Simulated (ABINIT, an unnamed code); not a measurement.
# ZnCl2 (P4_2/nmc): one start, several treatments of the self-energy, part 2 of 2

Wanted: the gap of ZnCl2 (P4_2/nmc) under several approximations.

ABINIT 10.8.3; LDA and many-body steps on it, plane waves. Known limits of the many-body steps: not at the basis limit; d shell near the gap, gap tends to lie low; coarse k mesh.

So far. Step 4 (G0W0, Godby-Needs plasmon pole): The gap on the mesh goes from 3.51 eV to 6.20 eV, a correction of +2.69 eV. Step 5 (G0W0, von der Linden-Horsch plasmon pole): Against G0W0 in ABINIT (4×4×1 mesh, 211 bands, screening to 141.5 eV, Godby-Needs plasmon pole), the gap moves by +0.151 eV.

The database entry behind the starting cell has ideal inner coordinates that were not refined, so it need not match the best structure at ambient conditions.

## Step 6: G0W0, Engel-Farid plasmon pole

Level of this step: G0W0 on LDA, plane waves, norm-conserving pseudopotentials (ABINIT).

Input file run.abi:

```
acell 3*1.0 Angstrom
rprim 
  3.700000000000 0.000000000000 0.000000000000
  0.000000000000 3.700000000000 0.000000000000
  0.000000000000 0.000000000000 10.670000000000
ntypat 2
znucl 30 17
natom 6
typat 1 1 2 2 2 2
xred 
  0.000000000000 0.000000000000 0.000000000000
  0.500000000000 0.500000000000 0.500000000000
  0.000000000000 0.500000000000 0.125000000000
  0.000000000000 0.500000000000 0.625000000000
  0.500000000000 0.000000000000 0.375000000000
  0.500000000000 0.000000000000 0.875000000000
pp_dirpath "pseudos"
pseudos "Zn.upf, Cl.upf"
ecut 30
ngkpt 4 4 1
nshiftk 1
shiftk 0 0 0
kptopt 1
chksymbreak 0
istwfk *1
occopt 1
irdwfk 1
optdriver 4
nband 211
gwcalctyp 0
ecutsigx 30
symsigma 1
nkptgw 1
kptgw 
  0.0000000000 0.0000000000 0.0000000000
bdgw 
  33 36
ecuteps 5.2
irdscr 1
ppmodel 4
indata_prefix "in"
outdata_prefix "out"
tmpdata_prefix "tmp"
```

Launch:

```bash
$ OMP_NUM_THREADS=1 mpirun -n 4 abinit run.abi > log
```

Numbers of over 12 decimals in the logs are rounded to 6 here.

The log of the run:

```text
.Version 10.8.3 of ABINIT. v10.8.2 released Aug 2026.

 Symmetries : space group P4_2/n m c (#137); Bravais tP (primitive tetrag.)
[... echo of the input left out ...]
== DATASET  1 ==================================================================
-   mpi_nproc: 4, omp_nthreads: 1 (-1 if OMP is not activated)

--- !DatasetInfo
iteration_state: {dtset: 1, }
dimensions: {natom: 6, nkpt: 6, mband: 211, nsppol: 1, nspinor: 1, nspden: 1, mpw: 7785, }
cutoff_energies: {ecut:  30.0, pawecutdg:  -1.0, }
[...]
34  -0.041 -16.194 -20.787   2.606   0.809  -0.236 -17.801  -1.607  -1.647
       35   3.471 -11.669  -6.931  -3.432   0.848  -0.179 -10.561   1.108   4.578
       36   4.779 -13.616  -8.602  -3.488   0.836  -0.196 -12.340   1.276   6.056

== END DATASET(S) ==============================================================
================================================================================

 -outvars: echo values of variables after computation  --------
           etotal      0.0000000000E+00
            nband         211
             nkpt           6
          spgroup         137
 [... the other variables as echoed above ...]

 Calculation completed.
```

This step gave:

| Property | Result |
| --- | --- |
| G0W0 gap on the points computed | 6.225 eV |
| starting gap on the mesh | 3.511 eV |
| k of the valence top | 0, 0, 0 |
| k of the conduction bottom | 0, 0, 0 |
| least direct G0W0 gap on the computed points | 6.225 eV |

Against G0W0 in ABINIT (4×4×1 mesh, 211 bands, screening to 141.5 eV, Godby-Needs plasmon pole), the gap moves by +0.021 eV.

## Step 7: One-shot Hartree-Fock

This step: one-shot Hartree-Fock on LDA, plane waves, norm-conserving pseudopotentials.

Changes to run.abi since step 6:

```diff
@@ -28,4 +28,4 @@
 optdriver 4
-nband 211
-gwcalctyp 0
+nband 38
+gwcalctyp 5
 ecutsigx 30
@@ -37,5 +37,4 @@
   33 36
-ecuteps 5.2
-irdscr 1
-ppmodel 4
+ixc_sigma 40
+fftgw 31
 indata_prefix "in"
```

The log of the run:

```text
.Version 10.8.3 of ABINIT. v10.8.2 released Aug 2026.

 Symmetries : space group P4_2/n m c (#137); Bravais tP (primitive tetrag.)
[... echo of the input left out ...]
== DATASET  1 ==================================================================
-   mpi_nproc: 4, omp_nthreads: 1 (-1 if OMP is not activated)

--- !DatasetInfo
iteration_state: {dtset: 1, }
dimensions: {natom: 6, nkpt: 6, mband: 38, nsppol: 1, nspinor: 1, nspden: 1, mpw: 7785, }
cutoff_energies: {ecut:  30.0, pawecutdg:  -1.0, }
[...]
34  -0.041 -16.194 -20.787   0.000   1.000   0.000 -20.787  -4.593  -4.633
       35   3.471 -11.669  -6.931   0.000   1.000   0.000  -6.931   4.738   8.208
       36   4.779 -13.616  -8.602   0.000   1.000   0.000  -8.602   5.014   9.793

== END DATASET(S) ==============================================================
================================================================================

 -outvars: echo values of variables after computation  --------
           etotal      0.0000000000E+00
            nband          38
             nkpt           6
          spgroup         137
 [... the other variables as echoed above ...]

 Calculation completed.
```

This step gave:

```yaml
quasiparticle_gap_on_the_points_computed: 12.84 eV
starting_gap_on_the_mesh: 3.511 eV
k_of_the_valence_top: 0, 0, 0
k_of_the_conduction_bottom: 0, 0, 0
least_direct_quasiparticle_gap_on_the_computed_points: 12.84 eV
```

Against G0W0 in ABINIT (4×4×1 mesh, 211 bands, screening to 141.5 eV, Godby-Needs plasmon pole), the gap moves by +6.637 eV.

## Step 8: The runs together

| run | mesh | bands | screening cutoff (eV) | DFT gap (eV) | gap on the mesh (eV) | direct (eV) | ε∞ used |
| --- | --- | --- | --- | --- | --- | --- | --- |
| G0W0, Godby-Needs plasmon pole | 4×4×1 | 211 | 141.5 | 3.511 | 6.204 | 6.204 | 3.29 |
| G0W0, von der Linden-Horsch plasmon pole | 4×4×1 | 211 | 141.5 | 3.511 | 6.355 | 6.355 | 3.29 |
| G0W0, Engel-Farid plasmon pole | 4×4×1 | 211 | 141.5 | 3.511 | 6.225 | 6.225 | 3.29 |
| one-shot Hartree-Fock | 4×4×1 | - | - | 3.511 | 12.841 | 12.841 | - |

## Step 9: Results

| Property | Result |
| --- | --- |
| G0W0, Godby-Needs plasmon pole | 6.204 eV |
| G0W0, von der Linden-Horsch plasmon pole | 6.355 eV |
| G0W0, Engel-Farid plasmon pole | 6.225 eV |
| one-shot Hartree-Fock | 12.841 eV |
| known limits | not at the basis limit; d shell near the gap, gap tends to lie low; coarse k mesh |

What this shows: G0W0, von der Linden-Horsch plasmon pole: +0.151 eV against G0W0, Godby-Needs plasmon pole. G0W0, Engel-Farid plasmon pole: +0.021 eV against G0W0, Godby-Needs plasmon pole. One-shot Hartree-Fock: +6.637 eV against G0W0, Godby-Needs plasmon pole. Bare exchange alone opens the gap to 12.84 eV; against G0W0, correlation takes back 6.64 eV. Bands and cutoff are finite, so the gap is not at the basis limit. The miss can reach some tenths of an eV and take either sign; the mesh is an error of its own. In the G0W0 runs levels were corrected at 1 k point alone, so a gap called «on the mesh» is the least over those, and an edge elsewhere would be missed. The 4×4×1 mesh is coarse for this cell, which bears on the long-range parts of exchange and screening. A d shell, filled or nearly so, lies near the gap. One-shot GW converges very slowly in bands there, not always from below, and on a semilocal start the gap tends to come out low; starts rich in exact exchange can overshoot instead.

[Paths, hosts, dates, memory and timing lines, banners, echoed tables and standing remarks are left out of the program output.]

[Logs are printed without paths, hosts, clocks, repeated set-up lines and the standing remarks that a program may print on its own settings, such as how far it seeks lower states.]

[Runs of the session that timed out or met a known fault of the program may be left out.]

[Hosts, paths, dates, database ids (printed as entryN), source tags and the programs' standing remarks are cut or masked in the printed files.]

[G0W0 gaps are taken among the corrected bands and points alone; a level outside them can change the order at an edge.]

[Where the unnamed code stands beside ABINIT at settings called matched, ABINIT's density can come from a denser mesh and the files from another edition; pairs whose starting gaps differed by over 0.03 eV were left out, so agreement reads better than it is.]
